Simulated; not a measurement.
# KNdTe2 (R-3m): Hubbard U and Hund's J by constrained RPA

Aim: U, U′ and J for the Nd f shell of KNdTe2 (R-3m).

Main program and level: unnamed code; non-magnetic LDA, then constrained RPA, plane waves, PAW.

## (1) Starting point

Symmetry: R-3m, No. 166, trigonal system. The conventional cell has a = 4.578 Å, b = 4.578 Å, c = 24.439 Å, α = 90.00°, β = 90.00°, γ = 120.00°. Nearest to K lie 6 Te at 3.52 Å. Nearest to Nd lie 6 Te at 3.17 Å. Te has 3 Nd at 3.17 Å and 3 K at 3.52 Å nearest. Farther neighbours and most contacts between anions are not listed.

The cell and positions come from the Crystallography Open Database and are kept as given unless a step says otherwise. Spin-orbit coupling is left out unless a step names it. The default PAW set here is soft_2. Its files were made with PBE.

## (2) LDA bands and orbital weights

This step: DFT, LDA, plane waves, PAW.

Contents of input.yaml:

```yaml
crystal:
  lattice:
    - [-3.62417208, -6.86151906, 3.62417208]
    - [-3.62417208, -3.62417208, 6.86151906]
    - [-6.86151906, -3.62417208, 3.62417208]
  atoms:
    - { symbol: K, position: [0.5, 0.5, 0.5] }
    - { symbol: Nd, position: [0.0, 0.0, 0.0] }
    - { symbol: Te, position: [0.26155, 0.26155, 0.26155] }
    - { symbol: Te, position: [0.73845, 0.73845, 0.73845] }
kpoints:
  mp_grid: { grid: [8, 8, 8] }
  band_path:
    path:
      - [[0.0, 0.0, 0.0], [0.5, 0.5, 0.5], [0.81578598, 0.18421402, 0.5]]
      - [[0.5, -0.18421402, 0.18421402], [0.5, 0.0, 0.0], [0.0, 0.0, 0.0], [0.34210701, -0.34210701, 0.0]]
      - [[0.65789299, 0.0, 0.34210701], [0.5, 0.0, 0.5], [0.0, 0.0, 0.0]]
    npoints: 10
hamiltonian:
  xc: lda
scf:
  occupations: { method: gaussian, width: 0.08 }
  n_extra_bands: 21
  max_iter: 150
output:
  eigenvalues: true
  forces: true
  stress: true
  fatbands: true
  write_density: true
  write_potential: true
  elf: true
  volumetric_format: npy
```

Launch:

```
> dft run input.yaml --threads 4 --pin off --max-ram 9216MiB --backend cpu --events-out ev --progress --plain --runs-dir out
```

Numbers of over 12 decimals in the logs are rounded to 6 here.

The program printed:

```text
basis.fft_grid_basis auto: the FFT boxes are laid along the combinations [[1, -1, 0], [0, 1, 0], [0, -1, 1]] of the cell's own vectors, 4.578, 8.564 and 4.578 Å long. The dense box has 32×60×32 points. Along the cell's own vectors, as sized, it would have 60×60×60, 3.52 times as many. Of the 12 symmetry operations that the crystal satisfies within crystal.symmetry.tolerance (time reversal apart; of a slab, those that [...]
Nd: projections on atomic orbitals take those of the free atom [Kr 4d10] 4f4 5s2 5p6 5d0 6s2, of charge +0.00 (hamiltonian.pseudopotentials.projection_atoms); the dataset's partial waves leave at most 1.1e-3 of an orbital's norm unspanned inside its sphere
scf.n_extra_bands = 21 over 28 filled bands (N_el = 55.0): the run solves 49 bands
Engine: dft, aarch64-unknown-linux-gnu
Pseudopotentials: kind: paw
Pseudopotential: K, paw, valence charge 9, recommended cutoff 420 eV (normal), K.paw
Pseudopotential: Nd, paw, valence charge 14, recommended cutoff 420 eV (normal), Nd.paw
Pseudopotential: Te, paw, valence charge 16, recommended cutoff 420 eV (normal), Te.paw
Functional definition: SPW92
  exchange = slater_x
  correlation = pw_c
Crystal: 4 atoms, lattice volume = 147.877 Å³
Basis set: ecut = 420 eV, 2907 PW (Γ), FFT grids on a1−a2, a2, −a2+a3
Bands: 49, of which v1, the nominal top of the filled ones, is band 28 counted from 1 (27 counted from 0)
Symmetry: 12 space group operations
Space group: R-3m (ITA 166), of the structure as read, at distance tolerance 5.3e-5 Å
k-points: 65 of 512
Non-local potential: K, projectors of the file, l = 0: 3, l = 1: 2, l = 2: 2
Non-local potential: Nd, projectors of the file, l = 0: 3, l = 1: 2, l = 2: 2, l = 3: 3
Non-local potential: Te, projectors of the file, l = 0: 2, l = 1: 2, l = 2: 2, l = 3: 2
PAW form: soft (Blöchl's): semilocal exchange-correlation on the pseudo side does not see the compensation charge
PAW frozen core: K, regenerated for the run's functional, and the local potential with it (the file was generated under x = pbe(κ = 0.804, μ = 0.219515), c = pbe(β = 0.066725))
PAW frozen core: Nd, regenerated for the run's functional, and the local potential with it (the file was generated under x = pbe(κ = 0.804, μ = 0.219515), c = pbe(β = 0.066725))
PAW frozen core: Te, regenerated for the run's functional, and the local potential with it (the file was generated under x = pbe(κ = 0.804, μ = 0.219515), c = pbe(β = 0.066725))
PAW one-centre angular grid: K, 110 points (default); XC on 64 Gauss nodes
PAW one-centre angular grid: Nd, 590 points (default); XC on 64 Gauss nodes
PAW one-centre angular grid: Te, 590 points (default); XC on 64 Gauss nodes
Initial density: superposition of atomic densities (neutral atoms: chi_scale 0, normalization atom), corrected by the library's trained network
Initial wavefunctions: pseudopotential atomic-orbital guess
Functional: x = slater, c = lda
SCF iter   1: F=—  HF=-22298.156679 eV  |F-HF|=—  |Δ(HF+E_count)|=         —  Δρ=6.57e-3  dr2=4.45e-2  ethr=1.77e-3  ⟨swp⟩=6.1  Hψ=14499  notcnv=0  defer=395
preconditioner: auto → LDOS  [metal: Δε(μ)=0.002 eV  Ē_g=10.320 eV  σ=0.080 eV  W_gap=0.01  n_scr=28 (ndim 8)  ℏωp=15.3 eV  f_vac=0.066  D(μ)=55.17/eV (n_scr^D=1352)  β→1.0]
SCF iter   2: F=—  HF=-22298.165813 eV  |F-HF|=—  |Δ(HF+E_count)|=   9.13e-3  Δρ=1.78e-2  dr2=1.55e-1  ethr=8.09e-5  ⟨swp⟩=2.7  Hψ=5586  notcnv=0  defer=529
SCF iter   3: F=—  HF=-22298.513819 eV  |F-HF|=—  |Δ(HF+E_count)|=   3.48e-1  Δρ=5.10e-2  dr2=1.29e0  ethr=8.09e-5  ⟨swp⟩=2.0  Hψ=5168  notcnv=0  defer=529  recentre
SCF iter   4: F=—  HF=-22298.167295 eV  |F-HF|=—  |Δ(HF+E_count)|=   3.47e-1  Δρ=1.43e-2  dr2=9.10e-2  ethr=8.09e-5  ⟨swp⟩=2.0  Hψ=5526  notcnv=0  defer=522
SCF iter   5: F=—  HF=-22298.154566 eV  |F-HF|=—  |Δ(HF+E_count)|=   1.27e-2  Δρ=9.36e-3  dr2=4.30e-2  ethr=8.09e-5  ⟨swp⟩=1.0  Hψ=2728  notcnv=0  defer=520
SCF iter   6: F=—  HF=-22298.149768 eV  |F-HF|=—  |Δ(HF+E_count)|=   4.80e-3  Δρ=3.68e-3  dr2=7.98e-3  ethr=7.82e-5  ⟨swp⟩=1.0  Hψ=2506  notcnv=0  defer=520
SCF iter   7: F=—  HF=-22298.150299 eV  |F-HF|=—  |Δ(HF+E_count)|=   5.31e-4  Δρ=5.07e-3  dr2=1.34e-2  ethr=1.45e-5  ⟨swp⟩=1.0  Hψ=2506  notcnv=0  defer=520
SCF iter   8: F=—  HF=-22298.150143 eV  |F-HF|=—  |Δ(HF+E_count)|=   1.56e-4  Δρ=4.98e-3  dr2=1.26e-2  ethr=1.45e-5  ⟨swp⟩=1.0  Hψ=2506  notcnv=0  defer=520
SCF iter   9: F=—  HF=-22298.149545 eV  |F-HF|=—  |Δ(HF+E_count)|=   5.98e-4  Δρ=3.25e-3  dr2=5.44e-3  ethr=1.45e-5  ⟨swp⟩=1.0  Hψ=2506  notcnv=0  defer=520
SCF iter  10: F=—  HF=-22298.149095 eV  |F-HF|=—  |Δ(HF+E_count)|=   4.50e-4  Δρ=3.22e-4  dr2=7.77e-5  ethr=9.89e-6  ⟨swp⟩=1.0  Hψ=2506  notcnv=0  defer=520
SCF iter  11: F=—  HF=-22298.149091 eV  |F-HF|=—  |Δ(HF+E_count)|=   4.17e-6  Δρ=1.78e-4  dr2=1.81e-5  ethr=1.41e-7  ⟨swp⟩=1.0  Hψ=2595  notcnv=0  defer=493
SCF iter  12: F=—  HF=-22298.149090 eV  |F-HF|=—  |Δ(HF+E_count)|=   1.37e-6  Δρ=1.66e-5  dr2=1.94e-7  ethr=3.28e-8  ⟨swp⟩=1.0  Hψ=2506  notcnv=0  defer=493
SCF iter  13: F=—  HF=-22298.149090 eV  |F-HF|=—  |Δ(HF+E_count)|=   1.10e-8  Δρ=1.23e-5  dr2=8.08e-8  ethr=1.82e-10  ⟨swp⟩=18.1  Hψ=25831  notcnv=0
SCF iter  14: F=-22298.149090 eV  HF=-22298.149090 eV  |F-HF|=1.99e-8  |Δ(HF+E_count)|=   4.28e-9  Δρ=4.54e-6  dr2=1.24e-8  ethr=1.47e-10  ⟨swp⟩=7.5  Hψ=14293  notcnv=0
SCF 1 converged in 14 iterations: F = -22298.149090 eV  dr2 = 1.24e-8
  greatest PAW one-centre occupation: 0.999 electrons in one spin orbital (limit 2), on the Te atom at site 3 (counted from 0), in its partial waves of l = 2
NSCF: frozen V_eff on 73 k-points
SCF converged after 14 iterations
Free energy (F): -22298.149090 eV
Harris-Foulkes:  -22298.149090 eV  (|F-HF|=1.99e-8)
Internal energy: -22297.970884 eV  (E = F + TS)
E sigma→0 (E₀):  -22298.059987 eV
Entropy (-TS):   -0.178205 eV (-44.551 meV/atom)
Fermi energy:    7.173741 eV
--- Per-component energies (eV) ---
  E_band       = -722.859569
  E_kinetic    = 977.108426
  E_local      = -4617.582485  (includes V_loc(G=0)·N_el)
  E_nonlocal   = -540.684023
  E_hartree    = 2449.751802
  E_xc         = -603.201519
  E_vxc        = -615.086761  (∫ρ·V_xc dr)
  E_paw        = -15380.504407  (= ΣΔE_a)
  E_vpaw       = -826.116784  (= ΣTr[D̂ρ^β])
  E_aug_tail   = -0.000386  (compensation charges beyond the density's cutoff)
  E_ewald      = -4585.184524
  E_core_change = 2.326232  (= ΣΔE_core)
  E_smearing   = -0.178205  (= −TS)
  E_closure    = -0.000000  (closes the sum)
  Σ components = -22298.149090   (vs F -22298.149090, Δ=0.00e0)
--- Forces (eV/Å), atoms counted from 1 ---
  atom   1  K      0.00000000     0.00000000     0.00000000
  atom   2  Nd     0.00000000    -0.00000000     0.00000000
  atom   3  Te    -0.20999645    -0.20999645     0.20999645
  atom   4  Te     0.20999645     0.20999645    -0.20999645
  max |Σ_I F_I| component: 8.33e-17 eV/Å
--- Stress (GPa, compression-positive) ---
       -2.762543      -0.031427       0.031427
       -0.031427      -2.762543       0.031427
        0.031427       0.031427      -2.762543
  P = ⅓ Tr σ = -2.7625 GPa (-27.625 kbar)
--- Band table (eV; the first three rows and the last of 65) ---
  k-point 0: bands = [... 24 lower, 6.1644, 6.1644, 7.1760, 7.2129, 7.2129, 7.2671, 7.6203, 7.6978, ... 17 higher]
  k-point 1: bands = [... 24 lower, 5.9720, 6.0660, 7.1809, 7.2108, 7.2117, 7.2619, 7.4319, 7.5540, ... 17 higher]
  k-point 2: bands = [... 24 lower, 5.8572, 5.8885, 7.1884, 7.2009, 7.2075, 7.2417, 7.2710, 7.4005, ... 17 higher]
  k-point 64: bands = [... 24 lower, 6.0679, 6.0679, 7.1646, 7.2118, 7.2118, 7.2671, 7.3914, 7.6268, ... 17 higher]
```

Elapsed: 18 s, on 4 threads of Arm Neoverse V1, shared host; peak memory 0.75 GiB; 71 s of CPU time.

This step gave:

| Quantity | Value |
| --- | --- |
| pressure | -2.763 GPa |

Electronic bands along the path, in eV, zero at the Fermi level:

| point | band 24 | band 25 | band 26 | band 27 | band 28 | band 29 | band 30 | band 31 |
| --- | --- | --- | --- | --- | --- | --- | --- | --- |
| Γ | -1.29 | -1.01 | -1.01 | 0.00 | 0.04 | 0.04 | 0.09 | 0.45 |
| halfway | -1.67 | -1.06 | -1.06 | 0.00 | 0.04 | 0.04 | 0.09 | 0.29 |
| T | -2.04 | -1.11 | -1.11 | -0.01 | 0.04 | 0.04 | 0.09 | 0.22 |
| halfway | -1.89 | -1.60 | -1.34 | 0.01 | 0.02 | 0.03 | 0.07 | 0.12 |
| H2 | -2.07 | -1.98 | -1.79 | 0.00 | 0.00 | 0.01 | 0.03 | 0.07 |
| jump to H0 | -2.07 | -1.98 | -1.79 | 0.00 | 0.00 | 0.01 | 0.03 | 0.07 |
| halfway | -2.05 | -2.00 | -1.83 | -0.01 | 0.00 | 0.02 | 0.04 | 0.07 |
| L | -2.00 | -1.89 | -1.50 | -0.01 | 0.00 | 0.02 | 0.04 | 0.06 |
| halfway | -2.01 | -1.32 | -1.29 | 0.01 | 0.03 | 0.03 | 0.07 | 0.10 |
| Γ | -1.29 | -1.01 | -1.01 | 0.00 | 0.04 | 0.04 | 0.09 | 0.45 |
| halfway | -1.99 | -1.63 | -1.34 | 0.01 | 0.02 | 0.03 | 0.06 | 0.11 |
| S0 | -2.04 | -2.00 | -1.82 | 0.00 | 0.00 | 0.01 | 0.03 | 0.07 |
| jump to S2 | -2.04 | -2.00 | -1.82 | 0.00 | 0.00 | 0.01 | 0.03 | 0.07 |
| halfway | -2.10 | -1.95 | -1.62 | -0.01 | -0.01 | 0.02 | 0.04 | 0.07 |
| F | -2.04 | -1.62 | -1.46 | -0.01 | -0.01 | 0.02 | 0.04 | 0.07 |
| halfway | -1.98 | -1.36 | -1.34 | 0.01 | 0.03 | 0.04 | 0.07 | 0.10 |
| Γ | -1.29 | -1.01 | -1.01 | 0.00 | 0.04 | 0.04 | 0.09 | 0.45 |

Of the projections kept (Nd 5d, Nd 4f, Te 5p), the largest for each band there; the rest of the weight can lie on other orbitals:

| point | band 24 | band 25 | band 26 | band 27 | band 28 | band 29 | band 30 | band 31 |
| --- | --- | --- | --- | --- | --- | --- | --- | --- |
| Γ | Te 5p 0.73 | Te 5p 0.65 | Te 5p 0.65 | Nd 4f 0.99 | Nd 4f 1.00 | Nd 4f 1.00 | Nd 4f 1.00 | Nd 4f 0.73 |
| T | Te 5p 0.62 | Te 5p 0.69 | Te 5p 0.69 | Nd 4f 0.99 | Nd 4f 1.00 | Nd 4f 1.00 | Nd 4f 1.00 | Nd 4f 0.88 |
| H2 | Te 5p 0.83 | Te 5p 0.81 | Te 5p 0.91 | Nd 4f 0.99 | Nd 4f 0.98 | Nd 4f 0.96 | Nd 4f 0.99 | Nd 4f 0.98 |
| H0 | Te 5p 0.83 | Te 5p 0.81 | Te 5p 0.91 | Nd 4f 0.99 | Nd 4f 0.98 | Nd 4f 0.96 | Nd 4f 0.99 | Nd 4f 0.98 |
| L | Te 5p 0.67 | Te 5p 0.88 | Te 5p 0.85 | Nd 4f 1.00 | Nd 4f 0.99 | Nd 4f 1.00 | Nd 4f 1.00 | Nd 4f 0.99 |
| Γ | Te 5p 0.73 | Te 5p 0.65 | Te 5p 0.65 | Nd 4f 0.99 | Nd 4f 1.00 | Nd 4f 1.00 | Nd 4f 1.00 | Nd 4f 0.73 |

ELF in the ac plane of the conventional cell at fractional y = 0.000, with atoms of K and Nd and Te within 0.2 Å of it. It is the smooth field of the valence electrons, not physical close to the nuclei.

Values, 24 rows by 14 columns, each cell a mean:
```
0.64 0.72 0.61 0.33 0.17 0.28 0.40 0.42 0.35 0.21 0.22 0.48 0.70 0.68
0.11 0.10 0.14 0.32 0.55 0.68 0.70 0.69 0.69 0.62 0.44 0.22 0.12 0.11
0.04 0.06 0.14 0.28 0.41 0.47 0.49 0.49 0.48 0.44 0.35 0.21 0.09 0.04
0.05 0.04 0.03 0.03 0.03 0.06 0.09 0.09 0.07 0.04 0.03 0.03 0.03 0.05
0.60 0.56 0.43 0.25 0.10 0.05 0.07 0.08 0.05 0.06 0.16 0.35 0.51 0.59
0.36 0.44 0.58 0.67 0.61 0.35 0.11 0.07 0.20 0.50 0.67 0.64 0.52 0.38
0.12 0.22 0.46 0.63 0.65 0.39 0.13 0.08 0.24 0.55 0.67 0.55 0.34 0.15
0.57 0.57 0.53 0.39 0.20 0.10 0.10 0.11 0.10 0.14 0.29 0.47 0.55 0.57
0.13 0.12 0.11 0.13 0.17 0.22 0.26 0.28 0.25 0.20 0.15 0.11 0.11 0.13
0.04 0.06 0.18 0.38 0.57 0.66 0.69 0.69 0.68 0.63 0.49 0.26 0.10 0.04
0.19 0.15 0.11 0.17 0.35 0.55 0.65 0.67 0.61 0.46 0.24 0.11 0.12 0.18
0.77 0.81 0.72 0.40 0.09 0.06 0.13 0.15 0.09 0.04 0.20 0.59 0.80 0.80
0.77 0.76 0.62 0.30 0.07 0.11 0.21 0.23 0.16 0.08 0.16 0.48 0.71 0.77
0.10 0.08 0.09 0.21 0.43 0.62 0.69 0.70 0.66 0.53 0.32 0.14 0.08 0.09
0.04 0.06 0.16 0.35 0.53 0.62 0.65 0.65 0.64 0.58 0.45 0.26 0.11 0.05
0.21 0.18 0.13 0.11 0.12 0.17 0.21 0.22 0.19 0.14 0.11 0.12 0.16 0.20
0.55 0.57 0.57 0.47 0.28 0.13 0.09 0.08 0.09 0.18 0.38 0.55 0.58 0.56
0.07 0.17 0.44 0.62 0.67 0.44 0.15 0.09 0.27 0.59 0.68 0.54 0.30 0.09
0.47 0.54 0.64 0.67 0.54 0.27 0.08 0.05 0.16 0.42 0.62 0.66 0.59 0.50
0.51 0.46 0.33 0.16 0.05 0.04 0.08 0.10 0.07 0.05 0.10 0.24 0.40 0.49
0.03 0.03 0.03 0.04 0.05 0.07 0.09 0.10 0.08 0.06 0.05 0.04 0.03 0.03
0.04 0.07 0.16 0.33 0.48 0.56 0.58 0.58 0.57 0.53 0.42 0.24 0.10 0.04
0.21 0.18 0.17 0.28 0.49 0.64 0.68 0.69 0.68 0.59 0.38 0.19 0.15 0.19
0.56 0.74 0.71 0.40 0.15 0.21 0.31 0.34 0.26 0.15 0.23 0.57 0.77 0.65
```
Columns run along a (4.6 Å), rows up along c (24.4 Å), edges of the conventional cell, whose origin can differ from the input's. Atoms in or near the plane, at fractional coordinates: K at (0.00, 0.50), Nd at (0.00, 0.00), Te at (0.00, 0.26), Te at (0.00, 0.74).

Electrostatic potential energy in the ac plane of the conventional cell at fractional y = 0.000, with atoms of K and Nd and Te within 0.2 Å of it. With pseudopotentials it is smooth inside the atoms' cores, unlike the true potential.

Values in eV, 24 rows by 14 columns, each cell a mean:
```
-21 -19 -13  -1   6   9  10  10   9   8   3  -7 -17 -20
  6   7   8   9   9   8   7   7   8   9   9   8   7   6
 11  11  11  11  10   9   9   9   9  10  10  11  11  11
 11  11  10  10   9   8   8   8   8   9   9  10  10  11
  9  10  10  10   9   9   8   8   8   9  10  10  10   9
  1  -1  -4   4   9  10  10  10  10  10   7  -1  -4   0
  8   4  -8  -1   8   9   9   9   9   9   5  -8  -2   7
  3   4   7   8   8   6   5   4   5   7   8   8   6   3
 11  11  10   9   8   6   5   5   6   7   9  10  11  11
 11  11  11  10   9   8   7   6   7   9  10  11  11  11
  7   8   9  10  10  10   9   9  10  10  10   9   8   7
-21 -18  -8   4   8  10  10  10  10   9   7  -1 -15 -20
-17 -14  -4   5   8  10  10  10  10   9   7   2 -10 -16
  9   9  10  10  10   9   9   9   9  10  10  10   9   9
 11  11  11  10   9   8   7   6   7   9  10  11  11  11
 11  11  10   9   8   6   5   4   5   7   9  10  11  11
  0   0   4   8   8   7   5   5   6   7   8   6   2   0
 11   8  -9  -2   8  10  10  10  10   9   4 -10   1  10
  0  -2  -1   6   9  10  10  10  10  10   8   2  -3  -1
 10  10  10  10   9   8   8   8   8   9   9  10  10  10
 11  11  10  10   9   9   8   8   8   9  10  10  11  11
 11  11  11  11  10   9   8   8   9  10  10  11  11  11
  2   4   6   8   9   8   8   7   8   9   9   7   5   3
-23 -22 -17  -3   5   8  10  10   9   7   2 -10 -20 -23
```
Columns run along a (4.6 Å; values clipped at the 3rd and 97th percentile), rows up along c (24.4 Å), edges of the conventional cell, whose origin can differ from the input's. Atoms in or near the plane, at fractional coordinates: K at (0.00, 0.50), Nd at (0.00, 0.00), Te at (0.00, 0.26), Te at (0.00, 0.74).

(Continued in part 2 of 2.)

[Paths, hosts, dates, memory and timing lines, banners, echoed tables and standing remarks are left out of the program output.]

[Logs are printed without paths, hosts, clocks, repeated set-up lines and the standing remarks that a program may print on its own settings, such as how far it seeks lower states.]

[Runs of the session that timed out or met a known fault of the program may be left out.]

[Hosts, paths, dates, database ids (printed as entryN), source tags and the programs' standing remarks are cut or masked in the printed files.]
